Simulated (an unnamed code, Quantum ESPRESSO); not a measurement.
**Mode couplings of TiSe2 (P-3m1) in a second program**

Aim: mode couplings and λ of TiSe2 (P-3m1) by double-delta sums in Quantum ESPRESSO. The first relaxation steps of the session are not shown, so no cell shown is the starting entry, unless a step says so.

Program: the unnamed code and Quantum ESPRESSO 7.5. Level of theory: DFT PBE, scalar-relativistic, plane waves, PAW, in the first sound run; inputs show where later runs differ. Results are calculated unless marked as measured.

### 1. The cell after earlier relaxation steps

Symmetry: P-3m1, No. 164, trigonal system. Conventional cell: a = 3.543 Å, b = 3.543 Å, c = 6.726 Å, α = 90.00°, β = 90.00°, γ = 120.00°. Ti has 6 Se at 2.56 Å nearest. Nearest to Se lie 3 Ti at 2.56 Å. Farther neighbours and most contacts between anions are not listed.

### 2. Tight relaxation

Residual forces and stress shift phonon frequencies, so the cell is relaxed again, with tight thresholds and the mesh and smearing of this input. Earlier relaxation steps are not shown.

input.yaml reads:

```yaml
crystal:
  lattice:
    - [3.5427033391, 0.0, 0.0]
    - [-1.7713516695, 3.0680710897, 0.0]
    - [0.0, 0.0, 6.7262013188]
  atoms:
    - { symbol: Ti, position: [0.0, 0.0, 0.0] }
    - { symbol: Se, position: [0.3333333333, 0.6666666667, 0.2299058355] }
    - { symbol: Se, position: [0.6666666667, 0.3333333333, 0.7700941645] }
kpoints:
  mp_grid: { grid: [9, 9, 4] }
hamiltonian:
  xc: pbe
scf:
  occupations: { method: methfessel_paxton, width: 0.2 }
output:
  forces: true
  stress: true
  eigenvalues: true
relax:
  adjacent_minimum: "off"
  f_tol: 0.001
  max_steps: 60
  cell: { stress_tol: 0.01 }
```

The run is started by

```
> dft run input.yaml --threads 8 --pin off --max-ram 16384MiB --backend cpu --events-out ev --progress --plain --runs-dir out
```

Numbers of over 12 decimals in the logs are rounded to 6 here.

The log of the run:

```text
[the first part of the log is left out]
  E_vxc        = -319.060410  (∫ρ·V_xc dr)
  E_paw        = -4868.825129  (= ΣΔE_a)
  E_vpaw       = 269.319924  (= ΣTr[D̂ρ^β])
  E_aug_tail   = -0.001093  (compensation charges beyond the density's cutoff)
  E_ewald      = -4120.973334
  E_smearing   = 0.000477  (= −TS)
  E_closure    = 0.000000  (closes the sum)
  Σ components = -13441.204048   (vs F -13441.204048, Δ=0.00e0)
--- Forces (eV/Å), atoms counted from 1 ---
  atom   1  Ti    -0.00000000     0.00000000     0.00000000
  atom   2  Se    -0.00000000     0.00000000    -0.00005948
  atom   3  Se     0.00000000    -0.00000000     0.00005948
  max |Σ_I F_I| component: 6.94e-18 eV/Å
--- Stress (GPa, compression-positive) ---
       -0.000392       0.000000      -0.000000
        0.000000      -0.000392      -0.000000
       -0.000000      -0.000000       0.000033
  P = ⅓ Tr σ = -0.0003 GPa (-0.003 kbar)
--- Band table (eV; the first three rows and the last of 43) ---
  k-point 0: bands = ["-49.7337", "-39.2948", "-39.2948", "-39.2945", "-39.2945", "-39.2758", "-39.2758", "-39.2755", "-39.2755", "-39.2659", "-39.2656", "-25.9601", "-25.9421", "-25.9421", "-5.7580", "-4.7152", "3.0984", "5.7113", "5.7113", "7.3032", "8.3607", "8.3607", "8.3845", "8.3845", "8.5587", "11.3336", "11.3336"]
  k-point 1: bands = ["-49.7337", "-39.2948", "-39.2948", "-39.2945", "-39.2945", "-39.2758", "-39.2758", "-39.2755", "-39.2755", "-39.2659", "-39.2656", "-25.9601", "-25.9421", "-25.9421", "-5.7123", "-4.7862", "3.3837", "5.7167", "5.7167", "6.5571", "8.3562", "8.3562", "8.3627", "8.3627", "8.8216", "11.3746", "11.3746"]
  k-point 2: bands = ["-49.7337", "-39.2948", "-39.2948", "-39.2945", "-39.2945", "-39.2758", "-39.2758", "-39.2755", "-39.2755", "-39.2659", "-39.2657", "-25.9601", "-25.9421", "-25.9421", "-5.6592", "-4.8641", "3.7748", "5.7222", "5.7222", "5.8606", "8.3351", "8.3351", "8.3579", "8.3579", "8.9497", "11.4155", "11.4155"]
  k-point 42: bands = ["-49.7261", "-39.2940", "-39.2936", "-39.2936", "-39.2933", "-39.2761", "-39.2761", "-39.2758", "-39.2756", "-39.2648", "-39.2648", "-26.0009", "-26.0009", "-25.9385", "-4.1743", "-4.1743", "3.9381", "3.9381", "4.0474", "5.1440", "5.7323", "5.7323", "9.0163", "9.2470", "9.2470", "11.0003", "11.0003"]
--- Relaxed structure (5 steps of the walk, 5 accepted, 1 SCFs on fresh bases) ---
  F+E_penalty+E_count = -13441.20404808 eV   max|allowed force component| = 5.948e-5 eV/Å   (the final SCF, on the basis selected at the relaxed cell)
  cell:  # Å, volume = 73.3687 Å³
    - [3.543182, -2.8871345216204062e-11, 2.241048795382864e-19]
    - [-1.771591, 3.068486, 0]
    - [4.2548709051494605e-19, 1.1400892228970301e-19, 6.748287]
  atoms:
    - { symbol: Ti, position: [0, 0, 0] }
    - { symbol: Se, position: [0.333333, 0.666667, 0.229092] }
    - { symbol: Se, position: [0.666667, 0.333333, 0.770908] }
```

Wall time 3.8 s (8 threads of Arm Neoverse V2, shared host); peak memory 0.5 GiB; 25 s of CPU time.

Step by step:

```csv
step,energy less that of the first step (eV),largest force component (eV/Å),pressure (GPa),volume (Å³)
1,0.0000,0.0030,0.00,73.11
2,0.0000,0.0047,0.01,73.19
3,0.0000,0.0006,0.00,73.17
4,0.0000,0.0002,0.00,73.28
5,0.0000,0.0001,0.00,73.37
6,0.0000,0.0001,0.00,73.37
```

The log counts 1 steps on a newly chosen plane-wave basis, not all of them marked here; energy and pressure can jump at such steps.

```csv
"conventional cell, symmetrised",before,after,change
a (Å),3.543,3.543,+0.0 %
b (Å),3.543,3.543,+0.0 %
c (Å),6.726,6.748,+0.3 %
volume (Å³/atom),24.37,24.46,+0.4 %
```

Final coordinates:

```xyz
3
Lattice="3.5432 0.0000 0.0000 -1.7716 3.0685 0.0000 0.0000 0.0000 6.7483" Properties=species:S:1:pos:R:3 pbc="T T T"
Ti    0.0000    0.0000    0.0000
Se    0.0000    2.0457    1.5460
Se    1.7716    1.0228    5.2023
```

This step gave:

- pressure: -2.50e-4 GPa
- volume per atom: 24.46 Å³
- metallic on mesh: yes
- gap on the k-mesh: 0 eV

The largest force is now 5.9e-5 eV/Å and the largest stress component 3.9e-4 GPa.

### 3. Second program, ground state

ph.x needs a tightly converged ground state on the same k mesh; the cell is that of the step before.

This step: DFT PBE, scalar-relativistic, plane waves, GBRV ultrasoft pseudopotentials (Quantum ESPRESSO 7.5).

pw.in reads:

```
 &control
    calculation='scf',
    prefix='x',
    outdir='./tmp',
    pseudo_dir='./pseudo',
    tprnfor=.true.,
    tstress=.true.,
 /
 &system
    ibrav=4,
    celldm(1)=6.69564338,
    celldm(3)=1.90458397,
    nat=3,
    ntyp=2,
    ecutwfc=45.0,
    ecutrho=360.0,
    occupations='smearing',
    smearing='fd',
    degauss=0.00734986,
    nbnd=24,
 /
 &electrons
    conv_thr=1.0d-11,
    mixing_beta=0.5,
 /
ATOMIC_SPECIES
 Ti     47.8670  Ti.upf
 Se     78.9710  Se.upf
ATOMIC_POSITIONS crystal
 Ti     0.000000000   0.000000000   0.000000000
 Se     0.333333333   0.666666667   0.229092092
 Se     0.666666667   0.333333333   0.770907908
K_POINTS automatic
 9 9 4 0 0 0
```

The run is started by

```
> OMP_NUM_THREADS=1 mpirun -n 8 pw.x -nk 8 -in pw.in > pw.x.log
```

The log of the run:

```text
Program PWSCF v.7.5

     This program is part of the open-source Quantum ESPRESSO suite
     for quantum simulation of materials; please cite
         "P. Giannozzi et al., J. Phys.:Condens. Matter 21 395502 (2009);
         "P. Giannozzi et al., J. Phys.:Condens. Matter 29 465901 (2017);
         "P. Giannozzi et al., J. Chem. Phys. 152 154105 (2020);
     in publications or presentations arising from this work. More details at

     G-vector sticks info
     --------------------
     sticks:   dense  smooth     PW     G-vecs:    dense   smooth      PW
     Sum        1111     559    163                57011    20233    3347

     Using Slab Decomposition

     bravais-lattice index     =            4
     lattice parameter (alat)  =       6.6956  a.u.
     unit-cell volume          =     495.1168 (a.u.)^3
     number of atoms/cell      =            3
     number of atomic types    =            2
     number of electrons       =        24.00
     number of Kohn-Sham states=           24
     kinetic-energy cutoff     =      45.0000  Ry
     charge density cutoff     =     360.0000  Ry
     scf convergence threshold =      1.0E-11
     mixing beta               =       0.5000
     number of iterations used =            8  plain     mixing
     Exchange-correlation= SLA  PW   PBE  PBE
                           (   1   4   3   4   0   0   0)

     celldm(1)=   6.695643  celldm(2)=   0.000000  celldm(3)=   1.904584
     celldm(4)=   0.000000  celldm(5)=   0.000000  celldm(6)=   0.000000

     crystal axes: (cart. coord. in units of alat)
               a(1) = (   1.000000   0.000000   0.000000 )
               a(2) = (  -0.500000   0.866025   0.000000 )
               a(3) = (   0.000000   0.000000   1.904584 )

     reciprocal axes: (cart. coord. in units 2 pi/alat)
               b(1) = (  1.000000  0.577350 -0.000000 )
               b(2) = (  0.000000  1.154701  0.000000 )
               b(3) = (  0.000000 -0.000000  0.525049 )

     PseudoPot. # 1 for Ti read from file:
     ./pseudo/Ti.upf
     Pseudo is Ultrasoft + core correction, Zval = 12.0
     Using radial grid of  851 points,  6 beta functions with:
                l(1) =   0
                l(2) =   0
                l(3) =   1
                l(4) =   1
                l(5) =   2
                l(6) =   2
     Q(r) pseudized with  6 coefficients,  rinner =    1.000   1.000   1.000
                                                       1.000   1.000

     PseudoPot. # 2 for Se read from file:
     ./pseudo/Se.upf
     Pseudo is Ultrasoft + core correction, Zval =  6.0
     Using radial grid of  877 points,  6 beta functions with:
                l(1) =   0
                l(2) =   0
                l(3) =   1
                l(4) =   1
                l(5) =   2
                l(6) =   2
     Q(r) pseudized with  8 coefficients,  rinner =    1.300   1.300   1.300
                                                       1.300   1.300

     atomic species   valence    mass     pseudopotential
     Ti               12.00    47.86700     Ti( 1.00)
     Se                6.00    78.97100     Se( 1.00)

     12 Sym. Ops., with inversion, found

   Cartesian axes

     site n.     atom                  positions (alat units)
         1        Ti     tau(   1) = (   0.0000000   0.0000000   0.0000000  )
         2        Se     tau(   2) = (  -0.0000000   0.5773503   0.4363251  )
         3        Se     tau(   3) = (   0.5000000   0.2886751   1.4682588  )

     number of k points=    43  Fermi-Dirac smearing, width (Ry)=  0.0073
                       cart. coord. in units 2pi/alat
        k(    1) = (   0.0000000   0.0000000   0.0000000), wk =   0.0061728
        k(    2) = (   0.0000000   0.0000000   0.1312623), wk =   0.0123457
        k(    3) = (   0.0000000   0.0000000  -0.2625245), wk =   0.0061728
        k(    4) = (   0.0000000   0.1283001   0.0000000), wk =   0.0370370
        k(    5) = (   0.0000000   0.1283001   0.1312623), wk =   0.0370370
        k(    6) = (   0.0000000   0.1283001  -0.2625245), wk =   0.0370370
        k(    7) = (   0.0000000   0.2566001   0.0000000), wk =   0.0370370
        k(    8) = (   0.0000000   0.2566001   0.1312623), wk =   0.0370370
        k(    9) = (   0.0000000   0.2566001  -0.2625245), wk =   0.0370370
        k(   10) = (   0.0000000   0.3849002   0.0000000), wk =   0.0370370
        k(   11) = (   0.0000000   0.3849002   0.1312623), wk =   0.0370370
        k(   12) = (   0.0000000   0.3849002  -0.2625245), wk =   0.0370370
        k(   13) = (   0.0000000   0.5132002   0.0000000), wk =   0.0370370
        k(   14) = (   0.0000000   0.5132002   0.1312623), wk =   0.0370370
        k(   15) = (   0.0000000   0.5132002  -0.2625245), wk =   0.0370370
        k(   16) = (   0.1111111   0.1924501   0.0000000), wk =   0.0370370
[...]
k(   36) = (   0.3333333   0.5773503  -0.2625245), wk =   0.0123457
        k(   37) = (   0.0000000   0.1283001  -0.1312623), wk =   0.0370370
        k(   38) = (   0.0000000   0.2566001  -0.1312623), wk =   0.0370370
        k(   39) = (   0.0000000   0.3849002  -0.1312623), wk =   0.0370370
        k(   40) = (   0.0000000   0.5132002  -0.1312623), wk =   0.0370370
        k(   41) = (  -0.1111111   0.3207501  -0.1312623), wk =   0.0740741
        k(   42) = (  -0.1111111   0.4490502  -0.1312623), wk =   0.0740741
        k(   43) = (  -0.2222222   0.5132002  -0.1312623), wk =   0.0740741

     Dense  grid:    57011 G-vectors     FFT dimensions: (  45,  45,  80)

     Smooth grid:    20233 G-vectors     FFT dimensions: (  30,  30,  60)

     Check: negative core charge=   -0.000004

     Initial potential from superposition of free atoms

     starting charge      22.9998, renormalised to      24.0000

     negative rho (up, down):  1.038E-03 0.000E+00
     Starting wfcs are   18 randomized atomic wfcs +    6 random wfcs

     Self-consistent Calculation

     iteration #  1     ecut=    45.00 Ry     beta= 0.50
     Davidson diagonalization with overlap
     ethr =  1.00E-02,  avg # of iterations =  6.0

     negative rho (up, down):  6.418E-04 0.000E+00

     total energy              =    -206.59376084 Ry
     estimated scf accuracy    <       0.29895379 Ry

     iteration #  2     ecut=    45.00 Ry     beta= 0.50
     Davidson diagonalization with overlap
     ethr =  1.25E-03,  avg # of iterations =  2.1

     negative rho (up, down):  8.749E-04 0.000E+00

     total energy              =    -206.57675799 Ry
     estimated scf accuracy    <       0.76030834 Ry

[...]
negative rho (up, down):  5.694E-04 0.000E+00

     total energy              =    -206.70461876 Ry
     estimated scf accuracy    <          2.5E-09 Ry

     iteration # 11     ecut=    45.00 Ry     beta= 0.50
     Davidson diagonalization with overlap
     ethr =  1.03E-11,  avg # of iterations =  4.9

     negative rho (up, down):  5.694E-04 0.000E+00

     total energy              =    -206.70461876 Ry
     estimated scf accuracy    <          2.8E-09 Ry

     iteration # 12     ecut=    45.00 Ry     beta= 0.50
     Davidson diagonalization with overlap
     ethr =  1.03E-11,  avg # of iterations =  1.0

     negative rho (up, down):  5.694E-04 0.000E+00

     total energy              =    -206.70461876 Ry
     estimated scf accuracy    <          1.1E-11 Ry

     iteration # 13     ecut=    45.00 Ry     beta= 0.50
     Davidson diagonalization with overlap
     ethr =  1.00E-13,  avg # of iterations =  6.2

     negative rho (up, down):  5.694E-04 0.000E+00

     End of self-consistent calculation

          k = 0.0000 0.0000 0.0000 (  2541 PWs)   bands (ev):

   -51.2845 -27.5066 -27.4929 -27.4929  -7.3175  -6.2738   1.5421   4.1575
     4.1575   5.7463   6.8140   6.8140   6.8271   6.8271   7.0103   9.7877
     9.7877  11.5811  12.2699  15.8691  15.8691  15.9672  18.3942  18.3942

          k = 0.0000 0.0000 0.1313 (  2517 PWs)   bands (ev):

   -51.2845 -27.5066 -27.4929 -27.4929  -7.2719  -6.3447   1.8275   4.1630
     4.1630   4.9997   6.8013   6.8013   6.8135   6.8135   7.2740   9.8288
     9.8288  12.2555  12.3919  15.3661  15.8625  15.8625  17.8250  18.1266

          k = 0.0000 0.0000-0.2625 (  2500 PWs)   bands (ev):

   -51.2845 -27.5066 -27.4929 -27.4929  -7.2189  -6.4224   2.2190   4.1685
     4.1685   4.3025   6.7778   6.7778   6.8112   6.8112   7.4028   9.8698
     9.8698  12.3958  13.4943  14.4167  15.8535  15.8535  17.2635  17.9162

          k = 0.0000 0.1283 0.0000 (  2521 PWs)   bands (ev):

   -51.2837 -27.5046 -27.5028 -27.4952  -7.1898  -6.2195   1.7087   3.7753
     4.1913   5.5835   5.9120   6.1231   6.8769   7.4020   7.4370   9.3087
     9.6848  12.1946  13.1260  15.4864  16.1720  16.3859  17.0461  17.5474

          k = 0.0000 0.1283 0.1313 (  2522 PWs)   bands (ev):

   -51.2837 -27.5046 -27.5028 -27.4952  -7.1456  -6.2858   1.9766   3.6996
     4.1890   5.3109   5.5806   6.1284   6.9332   7.4439   7.6518   9.2744
     9.6613  12.8238  13.2459  15.1808  15.7597  16.4444  16.7083  17.6588

          k = 0.0000 0.1283-0.2625 (  2494 PWs)   bands (ev):

   -51.2837 -27.5046 -27.5028 -27.4952  -7.0931  -6.3605   2.3649   3.5000
[...]
k = 0.0000 0.2566 0.0000 (  2528 PWs)   bands (ev):

[...]
k = 0.0000 0.2566 0.1313 (  2519 PWs)   bands (ev):

[...]
k = 0.0000 0.2566-0.2625 (  2514 PWs)   bands (ev):

[...]
k = 0.0000 0.3849 0.0000 (  2526 PWs)   bands (ev):

[...]
k = 0.0000 0.3849 0.1313 (  2528 PWs)   bands (ev):

[...]
k = 0.0000 0.3849-0.2625 (  2524 PWs)   bands (ev):

[...]
k = 0.0000 0.5132 0.0000 (  2532 PWs)   bands (ev):

[...]
k = 0.0000 0.5132 0.1313 (  2531 PWs)   bands (ev):

[...]
k = 0.0000 0.5132-0.2625 (  2534 PWs)   bands (ev):

[...]
k = 0.1111 0.1925 0.0000 (  2533 PWs)   bands (ev):

[...]
k = 0.1111 0.1925 0.1313 (  2511 PWs)   bands (ev):

[...]
k = 0.1111 0.1925-0.2625 (  2500 PWs)   bands (ev):

[...]
k = 0.1111 0.3208 0.0000 (  2517 PWs)   bands (ev):

[...]
k = 0.1111 0.3208 0.1313 (  2519 PWs)   bands (ev):

[...]
k = 0.1111 0.3208-0.2625 (  2520 PWs)   bands (ev):

[...]
k = 0.1111 0.4491 0.0000 (  2535 PWs)   bands (ev):

[...]
k = 0.1111 0.4491 0.1313 (  2523 PWs)   bands (ev):

[...]
k = 0.1111 0.4491-0.2625 (  2532 PWs)   bands (ev):

[...]
k = 0.1111 0.5774 0.0000 (  2520 PWs)   bands (ev):

[...]
k = 0.1111 0.5774 0.1313 (  2529 PWs)   bands (ev):

[...]
k = 0.1111 0.5774-0.2625 (  2532 PWs)   bands (ev):

[...]
k = 0.2222 0.3849 0.0000 (  2513 PWs)   bands (ev):

[...]
k = 0.2222 0.3849 0.1313 (  2530 PWs)   bands (ev):

[...]
k = 0.2222 0.3849-0.2625 (  2512 PWs)   bands (ev):

[...]
k = 0.2222 0.5132 0.0000 (  2530 PWs)   bands (ev):

[...]
k = 0.2222 0.5132 0.1313 (  2534 PWs)   bands (ev):

[...]
k = 0.2222 0.5132-0.2625 (  2542 PWs)   bands (ev):

[...]
k = 0.3333 0.5774 0.0000 (  2559 PWs)   bands (ev):

[...]
k = 0.3333 0.5774 0.1313 (  2538 PWs)   bands (ev):

[...]
k = 0.3333 0.5774-0.2625 (  2520 PWs)   bands (ev):

[...]
k = 0.0000 0.1283-0.1313 (  2522 PWs)   bands (ev):

[...]
k = 0.0000 0.2566-0.1313 (  2519 PWs)   bands (ev):

[...]
k = 0.0000 0.3849-0.1313 (  2528 PWs)   bands (ev):

[...]
k = 0.0000 0.5132-0.1313 (  2531 PWs)   bands (ev):

[...]
k =-0.1111 0.3208-0.1313 (  2519 PWs)   bands (ev):

[...]
3.3950   4.1786   4.7606   5.1643   6.9798   7.5646   7.9708   9.1320
     9.5173  13.0613  14.4881  14.9515  15.1953  16.1355  16.5740  16.8450

          k =-0.1111 0.4491-0.1313 (  2523 PWs)   bands (ev):

   -51.2780 -27.5657 -27.5157 -27.4898  -6.0624  -5.8706   1.8720   2.4556
     3.6623   3.9100   4.4968   4.6261   6.9035   7.6611   7.9595   9.2517
     9.9324  12.2010  13.7877  14.4817  14.8639  15.6678  16.9028  17.9407

          k =-0.2222 0.5132-0.1313 (  2534 PWs)   bands (ev):

   -51.2769 -27.5641 -27.5325 -27.4872  -5.8224  -5.7792   1.9108   2.4144
     3.3049   3.7427   4.0353   4.2951   7.3089   7.6965   7.8858   8.9734
     9.7253  12.6886  13.8464  14.4944  15.5510  15.9413  17.1847  17.6858

     the Fermi energy is     6.2847 ev

!    total energy              =    -206.70461876 Ry
     estimated scf accuracy    <          5.4E-13 Ry
     smearing contrib. (-TS)   =      -0.00187673 Ry
     internal energy E=F+TS    =    -206.70274203 Ry

     The total energy is F=E-TS. E is the sum of the following terms:
     one-electron contribution =    -103.01660715 Ry
     hartree contribution      =      58.44078857 Ry
     xc contribution           =     -77.43340363 Ry
     ewald contribution        =     -84.69351983 Ry

     convergence has been achieved in  13 iterations

     negative rho (up, down):  5.694E-04 0.000E+00

     Forces acting on atoms (cartesian axes, Ry/au):

     atom    1 type  1   force =     0.00000000   -0.00000000    0.00000000
     atom    2 type  2   force =    -0.00000000   -0.00000000    0.00114629
     atom    3 type  2   force =     0.00000000    0.00000000   -0.00114629

     Total force =     0.001621     Total SCF correction =     0.000001

     Computing stress (Cartesian axis) and pressure

     negative rho (up, down):  5.694E-04 0.000E+00
          total   stress  (Ry/bohr**3)                   (kbar)     P=       -0.21
  -0.00000818  -0.00000000   0.00000000           -1.20       -0.00        0.00
  -0.00000000  -0.00000818   0.00000000           -0.00       -1.20        0.00
   0.00000000   0.00000000   0.00001204            0.00        0.00        1.77

     Writing all to output data dir ./tmp/x.save/ :
     XML data file, charge density, pseudopotentials, collected wavefunctions

   JOB DONE.
```

This step gave:

| Property | Result |
| --- | --- |
| pressure | -0.021 GPa |

With these potentials, mesh and smearing the cell is at -0.021 GPa.

[end of part 1 of 2]

[Logs are printed without paths, hosts, clocks, repeated set-up lines and the standing remarks that a program may print on its own settings, such as how far it seeks lower states.]

[Hosts, paths, dates, database ids (printed as entryN), source tags and the programs' standing remarks are cut or masked in the printed files.]
